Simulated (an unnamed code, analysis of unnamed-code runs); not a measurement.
# F_Br-Bi_Mg in monolayer MgBr2: energy, spin and levels, part 2 of 3

We look for the structure, spin, formation energy and gap states of neutral F_Br-Bi_Mg in monolayer MgBr2. Model: a cell of 27 host atoms with 1 Br and 1 Mg taken out and 1 F and 1 Bi put in.

unnamed code; plane-wave PAW DFT, PBE; supercells relaxed in a periodic cell with vacuum, the primitive cell and the final single points with the Coulomb interaction cut along the normal.

So far, gap on the k-mesh (eV): step 4 (band edges against the vacuum level) 4.77.

### 5. Relaxing the neutral defect

Level of this step: plane-wave PAW DFT, PBE, fully periodic cell with vacuum; relaxation of a defect in a monolayer at fixed charge, a uniform background where charged (unnamed code).

Atoms start from random displacements, so no symmetry is imposed. The relaxation runs in a plain periodic cell, 17 Å high against 33 Å with the cut-off, with 14 Å between the perfect sheet and its image; that is cheaper, but a defect with a dipole feels the field of its images there. The electron count is odd, and the moment is held at 1 μB.

Input file q0_M1.relax/input.yaml:

```yaml
crystal:
  lattice:
    - [11.64129339, 0.0, 0.0]
    - [-5.8206467, 10.08165581, 0.0]
    - [0.0, 0.0, 17.0]
  atoms:
    - { symbol: Mg, position: [0.11111111, 0.22222222, 0.5] }
    - { symbol: Br, position: [0.0, 0.0, 0.58871378] }
    - { symbol: Br, position: [0.22222222, 0.11111111, 0.41128622] }
    - { symbol: Mg, position: [0.11111111, 0.55555556, 0.5] }
    - { symbol: Br, position: [0.0, 0.33333333, 0.58871378] }
    - { symbol: Br, position: [0.22222222, 0.44444444, 0.41128622] }
    - { symbol: Mg, position: [0.11111111, 0.88888889, 0.5] }
    - { symbol: Br, position: [0.0, 0.66666667, 0.58871378] }
    - { symbol: Br, position: [0.22222222, 0.77777778, 0.41128622] }
    - { symbol: Mg, position: [0.44444444, 0.22222222, 0.5] }
    - { symbol: Br, position: [0.33333333, 0.0, 0.58871378] }
    - { symbol: Br, position: [0.55555556, 0.11111111, 0.41128622] }
    - { symbol: Mg, position: [0.44444444, 0.55555556, 0.5] }
    - { symbol: Br, position: [0.33333333, 0.33333333, 0.58871378] }
    - { symbol: F, position: [0.55555556, 0.44444444, 0.41128622] }
    - { symbol: Mg, position: [0.44444444, 0.88888889, 0.5] }
    - { symbol: Br, position: [0.33333333, 0.66666667, 0.58871378] }
    - { symbol: Br, position: [0.55555556, 0.77777778, 0.41128622] }
    - { symbol: Mg, position: [0.77777778, 0.22222222, 0.5] }
    - { symbol: Br, position: [0.66666667, 0.0, 0.58871378] }
    - { symbol: Br, position: [0.88888889, 0.11111111, 0.41128622] }
    - { symbol: Bi, position: [0.77777778, 0.55555556, 0.5] }
    - { symbol: Br, position: [0.66666667, 0.33333333, 0.58871378] }
    - { symbol: Br, position: [0.88888889, 0.44444444, 0.41128622] }
    - { symbol: Mg, position: [0.77777778, 0.88888889, 0.5] }
    - { symbol: Br, position: [0.66666667, 0.66666667, 0.58871378] }
    - { symbol: Br, position: [0.88888889, 0.77777778, 0.41128622] }
basis:
  ecutwfc: 420
  xc_grid: 2
hamiltonian:
  xc: pbe
kpoints:
  mp_grid: { grid: [2, 2, 1] }
magnetization:
  spin_polarized: true
  initial_magnetization: 1
  spin_locking: { lock_magnetization: hard }
scf:
  occupations: { method: fixed }
  max_iter: 80
output:
  forces: true
relax:
  f_tol: 0.02
  max_steps: 80
  random_displacement: { amplitude: 0.03, seed: 9958 }
```

Run with:

```bash
> dft run input.yaml --threads 4 --pin off --max-ram 9420MiB --backend cpu --events-out ev --progress --plain --runs-dir out
```

Numbers of over 12 decimals in the logs are rounded to 6 here.

The program printed:

```text
[...]
Crystal: 27 atoms, lattice volume = 1995.180 Å³
Basis set: ecut = 420 eV, 39087 PW (Γ), exchange–correlation on 160×160×240 points (8 copies of the dense FFT grid, shifted against one another)
Bands: 138, of which v1, the nominal top of the filled ones, is band 111 counted from 1 (110 counted from 0)
Symmetry: 1 space group operations
k-points: 4
[...]
Starting moments: Σ|m| = 1 μB on 27 of 27 sites
[...]
SCF iter   1: F=—  HF=-75946.632512 eV  |F-HF|=—  |Δ(HF+E_count)|=         —  Δρ=1.02e-2 (↑1.01e-2 ↓1.02e-2)  dr2=1.24e1  dr2_m=6.50e-2  M=1.000 μB ∫|m|=1.012 μB  β_m=0.30  ethr=3.10e-3  ⟨swp⟩=6.0  Hψ=3626  notcnv=0  defer=200
[...]
spin=Collinear: Resta preconditioning applied to the charge; magnetization (m = ρ↑ − ρ↓) channel mixes plain (no charge-response kernel on spin).
SCF iter   2: F=—  HF=-75943.781203 eV  |F-HF|=—  |Δ(HF+E_count)|=    2.85e0  Δρ=5.03e-3 (↑4.97e-3 ↓5.03e-3)  dr2=3.08e0  dr2_m=3.89e-2  M=1.000 μB ∫|m|=1.015 μB  β_m=0.42  ethr=3.10e-3  ⟨swp⟩=3.0  Hψ=1831  notcnv=0  defer=186
[...]
SCF iter   9: F=-75943.092267 eV  HF=-75943.092267 eV  |F-HF|=3.98e-7  |Δ(HF+E_count)|=   8.76e-7  Δρ=2.63e-6 (↑2.63e-6 ↓2.00e-6)  dr2=5.46e-7  dr2_m=1.25e-8  M=1.000 μB ∫|m|=1.065 μB  ethr=5.12e-10  ⟨swp⟩=3.6  Hψ=2666  notcnv=0
SCF 1 converged in 9 iterations: F = -75943.092267 eV  dr2 = 5.46e-7
[...]
relax step   1: F+E_penalty+E_count = -75943.09226656 eV  Δ(F+E_penalty+E_count) = +0.000e0 eV  max|allowed force component| = 2.359e0 eV/Å  Δτ_max = 0.0000 Å  (9 SCF iters, dr2 threshold 1.00e-5 eV, accepted)
[...]
relax step   2: F+E_penalty+E_count = -75944.64309224 eV  Δ(F+E_penalty+E_count) = -1.551e0 eV  max|allowed force component| = 1.156e0 eV/Å  Δτ_max = 0.1950 Å  (7 SCF iters, dr2 threshold 1.00e-4 eV, accepted)
relax step   3: F+E_penalty+E_count = -75945.18007692 eV  Δ(F+E_penalty+E_count) = -5.370e-1 eV  max|allowed force component| = 1.179e0 eV/Å  Δτ_max = 0.1965 Å  (7 SCF iters, dr2 threshold 8.35e-5 eV, accepted)
relax step   4: F+E_penalty+E_count = -75945.60212234 eV  Δ(F+E_penalty+E_count) = -4.220e-1 eV  max|allowed force component| = 9.331e-1 eV/Å  Δτ_max = 0.1903 Å  (6 SCF iters, dr2 threshold 1.00e-4 eV, accepted)
relax step   5: F+E_penalty+E_count = -75945.89992897 eV  Δ(F+E_penalty+E_count) = -2.978e-1 eV  max|allowed force component| = 3.047e-1 eV/Å  Δτ_max = 0.1949 Å  (6 SCF iters, dr2 threshold 1.00e-4 eV, accepted)
relax step   6: F+E_penalty+E_count = -75946.03124411 eV  Δ(F+E_penalty+E_count) = -1.313e-1 eV  max|allowed force component| = 2.203e-1 eV/Å  Δτ_max = 0.2000 Å  (7 SCF iters, dr2 threshold 9.90e-6 eV, accepted)
relax step   7: F+E_penalty+E_count = -75946.06469868 eV  Δ(F+E_penalty+E_count) = -3.345e-2 eV  max|allowed force component| = 1.193e-1 eV/Å  Δτ_max = 0.1103 Å  (8 SCF iters, dr2 threshold 5.18e-6 eV, accepted)
relax step   8: F+E_penalty+E_count = -75946.08245954 eV  Δ(F+E_penalty+E_count) = -1.776e-2 eV  max|allowed force component| = 8.895e-2 eV/Å  Δτ_max = 0.1072 Å  (7 SCF iters, dr2 threshold 4.17e-6 eV, accepted)
relax step   9: F+E_penalty+E_count = -75946.08476215 eV  Δ(F+E_penalty+E_count) = -2.303e-3 eV  max|allowed force component| = 1.050e-1 eV/Å  Δτ_max = 0.1017 Å  (8 SCF iters, dr2 threshold 2.32e-6 eV, accepted)
relax step  10: F+E_penalty+E_count = -75946.08779836 eV  Δ(F+E_penalty+E_count) = -3.036e-3 eV  max|allowed force component| = 4.135e-2 eV/Å  Δτ_max = 0.0275 Å  (6 SCF iters, dr2 threshold 6.14e-6 eV, accepted)
[...]
relax step  11: F+E_penalty+E_count = -75946.08873441 eV  Δ(F+E_penalty+E_count) = -9.360e-4 eV  max|allowed force component| = 1.814e-2 eV/Å  Δτ_max = 0.0095 Å  (6 SCF iters, accepted)
SCF converged after 6 iterations
Stability checked in part: among states of this total moment the steps that led to this state did not find it unstable. No probe was made; neither looks for a lower state of another moment (fixed_total_moment; see scf.lower_state_search)
Magnetization: 1.0000 μB (111.0000 up, 110.0000 down)
Absolute magnetization: 1.0744 μB (∫|ρ↑−ρ↓|, with the PAW one-centre terms)
[...]
Per-site moments (μB) at R_I (Å): [(6.0780077722207104e-6, 1.099737), (0.000407596, 1.108242), (0.000914297, 1.091138), [... 24 left out ...]
Free energy (F): -75946.088734 eV
[...]
Internal energy: -75946.088734 eV  (E = F + TS)
E sigma→0 (E₀):  -75946.088734 eV
Fermi energy:    -1.209855 (↑ -1.209855, ↓ -3.621550) eV
[...]
--- Forces (eV/Å), atoms counted from 1 ---
  atom   1  Mg    -0.00127251    -0.00128279     0.00884183
  atom   2  Br     0.00115321     0.00206551    -0.00204765
  atom   3  Br     0.00287797     0.00113612    -0.00424636
  atom   4  Mg    -0.00320280    -0.00710353     0.00704554
  atom   5  Br     0.00203031     0.00057818    -0.00163943
  atom   6  Br     0.00225251     0.00193544    -0.00398420
  atom   7  Mg    -0.00745153     0.00113589     0.00765860
  atom   8  Br    -0.00137619    -0.00139724    -0.00098521
  atom   9  Br     0.00145464     0.00077688    -0.00932317
  atom  10  Mg     0.00046867     0.00653205     0.00654004
  atom  11  Br     0.00234171    -0.00177116    -0.00333009
  atom  12  Br    -0.00387416    -0.00666489    -0.00160842
  atom  13  Mg     0.00596895    -0.00269670     0.00676353
  atom  14  Br     0.00105947     0.00089268    -0.00469733
  atom  15  F     -0.00291875    -0.00214632    -0.00305291
  atom  16  Mg     0.00420118     0.00271823     0.00503730
  atom  17  Br    -0.00041442     0.00284792    -0.00260999
  atom  18  Br    -0.00773380    -0.00031457    -0.00152466
  atom  19  Mg    -0.00062824     0.00192190     0.00585403
  atom  20  Br    -0.00199318    -0.00128040    -0.00402944
  atom  21  Br    -0.00176545    -0.00131094    -0.00322577
  atom  22  Bi    -0.00998157    -0.00638344     0.01814608
  atom  23  Br    -0.00256101     0.00223983    -0.00206572
  atom  24  Br     0.01200411     0.00247812    -0.01087313
  atom  25  Mg     0.00162142    -0.00073604     0.00617634
  atom  26  Br    -0.00046820    -0.00352519    -0.00131873
  atom  27  Br     0.00820433     0.00934907    -0.01144899
  max |Σ_I F_I| component: 5.21e-5 eV/Å
--- Relaxed structure (11 steps of the walk, 11 accepted, 0 SCFs on fresh bases) ---
  F+E_penalty+E_count = -75946.08873441 eV   max|allowed force component| = 1.814e-2 eV/Å
  atoms:
    - { symbol: Mg, position: [0.108006, 0.220481, 0.505441] }
    - { symbol: Br, position: [-0.006648, -0.007702, 0.587446] }
    - { symbol: Br, position: [0.223958, 0.116354, 0.414376] }
    - { symbol: Mg, position: [0.122324, 0.562057, 0.502839] }
    - { symbol: Br, position: [-0.006639, 0.333992, 0.587449] }
    - { symbol: Br, position: [0.223963, 0.440552, 0.414369] }
    - { symbol: Mg, position: [0.122317, 0.893213, 0.502829] }
    - { symbol: Br, position: [0.029992, 0.681479, 0.592022] }
    - { symbol: Br, position: [0.229189, 0.781069, 0.408931] }
    - { symbol: Mg, position: [0.436954, 0.235531, 0.504820] }
    - { symbol: Br, position: [0.343557, 0.007573, 0.587880] }
    - { symbol: Br, position: [0.556836, 0.120512, 0.409411] }
    - { symbol: Mg, position: [0.436954, 0.534364, 0.504807] }
    - { symbol: Br, position: [0.311778, 0.322357, 0.605394] }
    - { symbol: F, position: [0.490600, 0.411772, 0.461262] }
    - { symbol: Mg, position: [0.448924, 0.890938, 0.495923] }
    - { symbol: Br, position: [0.343572, 0.668929, 0.587866] }
    - { symbol: Br, position: [0.556839, 0.769292, 0.409398] }
    - { symbol: Mg, position: [0.776390, 0.218572, 0.495827] }
    - { symbol: Br, position: [0.667551, 0.000245, 0.585779] }
    - { symbol: Br, position: [0.890509, 0.111734, 0.409298] }
    - { symbol: Bi, position: [0.768998, 0.550966, 0.468987] }
    - { symbol: Br, position: [0.666858, 0.331754, 0.584398] }
    - { symbol: Br, position: [0.910320, 0.437352, 0.397845] }
    - { symbol: Mg, position: [0.776381, 0.890754, 0.495811] }
    - { symbol: Br, position: [0.666886, 0.668054, 0.584375] }
    - { symbol: Br, position: [0.910308, 0.805896, 0.397847] }
```

It took 6.2 min on 4 threads of Arm Neoverse V1, shared host; peak memory 5.3 GiB.

In the next tables energies count from the displaced start, and moves from the positions in the input.

The steps of the relaxation:

```tsv
step	energy less that of the first step (eV)	largest force component (eV/Å)
1	0.0000	2.3595
2	-1.5508	1.1560
3	-2.0878	1.1786
4	-2.5099	0.9331
5	-2.8077	0.3047
6	-2.9390	0.2203
7	-2.9724	0.1192
8	-2.9902	0.0890
9	-2.9925	0.1050
10	-2.9955	0.0413
11	-2.9965	0.0181
```

The atoms that moved most (Å, from the sites as typed, ahead of the random displacement, the mean shift of all atoms taken out):

```tsv
atom	dx	dy	dz	length
F15	-0.569	-0.329	0.848	1.073
Bi22	-0.079	-0.046	-0.529	0.537
Br24	0.287	-0.071	-0.230	0.375
Br27	0.082	0.284	-0.230	0.375
Br14	-0.190	-0.110	0.282	0.357
Br8	0.260	0.150	0.055	0.305
Mg10	-0.168	0.135	0.080	0.230
Mg13	0.033	-0.213	0.080	0.230
```

Final coordinates:

```xyz
27
Lattice="11.6413 0.0000 0.0000 -5.8206 10.0817 0.0000 0.0000 0.0000 17.0000" Properties=species:S:1:pos:R:3
Mg   -0.0260    2.2228    8.5925
Br   -0.0326   -0.0776    9.9866
Br    1.9299    1.1730    7.0444
Mg   -1.8475    5.6665    8.5483
Br   -2.0213    3.3672    9.9866
Br    0.0429    4.4415    7.0443
Mg   -3.7751    9.0051    8.5481
Br   -3.6175    6.8704   10.0644
Br   -1.8783    7.8745    6.9518
Mg    3.7158    2.3745    8.5819
Br    3.9554    0.0763    9.9940
Br    5.7808    1.2150    6.9600
Mg    1.9764    5.3873    8.5817
Br    1.7532    3.2499   10.2917
F     3.3144    4.1513    7.8415
Mg    0.0402    8.9821    8.4307
Br    0.1060    6.7439    9.9937
Br    2.0045    7.7557    6.9598
Mg    7.7660    2.2036    8.4291
Br    7.7697    0.0025    9.9582
Br    9.7163    1.1265    6.9581
Bi    5.7452    5.5547    7.9728
Br    5.8321    3.3446    9.9348
Br    8.0516    4.4092    6.7634
Mg    3.8533    8.9803    8.4288
Br    3.8749    6.7351    9.9344
Br    5.9063    8.1248    6.7634
```

Neighbours of the ideal centre at the end:

```tsv
atom	distance (Å)
Bi22	1.063
F15	1.779
Br26	2.956
Br23	2.959
Mg13	3.021
Mg10	3.024
Br27	3.396
Br24	3.399
```

With the common shift of the atoms taken out, the largest displacement is 1.07 Å, and the sheet with its defect is 0.51 Å thicker than the perfect one.

[end of part 2 of 3]

[Logs are printed without paths, hosts, clocks, repeated set-up lines and the standing remarks that a program may print on its own settings, such as how far it seeks lower states.]

[Hosts, paths, dates, database ids (printed as entryN), source tags and the programs' standing remarks are cut or masked in the printed files.]

[Maps of the electrostatic potential energy from the unnamed code leave out the sawtooth potential of an applied field or a dipole correction, so their vacuum need not be flat.]
